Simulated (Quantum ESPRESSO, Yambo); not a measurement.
Two runs on MgO (Fm-3m).

It takes space group Fm-3m (No. 225, cubic). The conventional cell has a = 4.194 Å, b = 4.194 Å, c = 4.194 Å, α = 90.00°, β = 90.00°, γ = 90.00°. Nearest to Mg lie 6 O at 2.10 Å. Nearest to O lie 6 Mg at 2.10 Å. Farther neighbours and most contacts between anions are not listed.

```xyz
2
Lattice="0.0000 2.0970 2.0970 2.0970 0.0000 2.0970 2.0970 2.0970 0.0000" Properties=species:S:1:pos:R:3 pbc="T T T"
Mg    0.0000    0.0000    0.0000
O     2.0970    2.0970    2.0970
```

The cell and positions are those that the Materials Project relaxed with its own functionals (PBE, PBE+U or r2SCAN), kept fixed.

The first (Yambo, G0W0 on PBE, norm-conserving files, 8×8×8 mesh, 96 bands, screening to 231.3 eV, Godby-Needs plasmon pole) moved the gap on the mesh from 4.89 eV to 7.17 eV.

Q: What gap does the second give (Yambo, one-shot COHSEX on PBE, norm-conserving files, 8×8×8 mesh, 96 bands, screening to 231.3 eV, static)?

9.24 eV, that is +2.07 eV from the first. The static limit lacks the factor Z and usually overshoots.

In the one-shot COHSEX run levels were corrected at 1 k point alone, so a gap called «on the mesh» is the least over those, and an edge elsewhere would be missed.

Wall times in the study that this comes from, which may hold more runs than are used here (PBE, MgO, 2 atoms, k-mesh 8×8×8, cutoff 76 Ry), all on 8 MPI ranks of Arm Neoverse N1, shared host:

| program | run | bands | screening cutoff | frequencies | wall time |
| --- | --- | --- | --- | --- | --- |
| Quantum ESPRESSO's pw.x | SCF | – | – | – | 2.2 s |
| Quantum ESPRESSO's pw.x | states at fixed density | 225 | – | – | 29 s |

Each time is that of one step. Some steps read the files of earlier runs, which need not all be listed here.

[Paths, hosts, dates, memory and timing lines, banners, echoed tables and standing remarks are left out of the program output.]

[Logs are printed without paths, hosts, clocks, repeated set-up lines and the standing remarks that a program may print on its own settings, such as how far it seeks lower states.]

[Runs of the session that timed out or met a known fault of the program may be left out.]

[Hosts, paths, dates, database ids (printed as entryN), source tags and the programs' standing remarks are cut or masked in the printed files.]

[This study's Quantum ESPRESSO runs used version 7.5.]
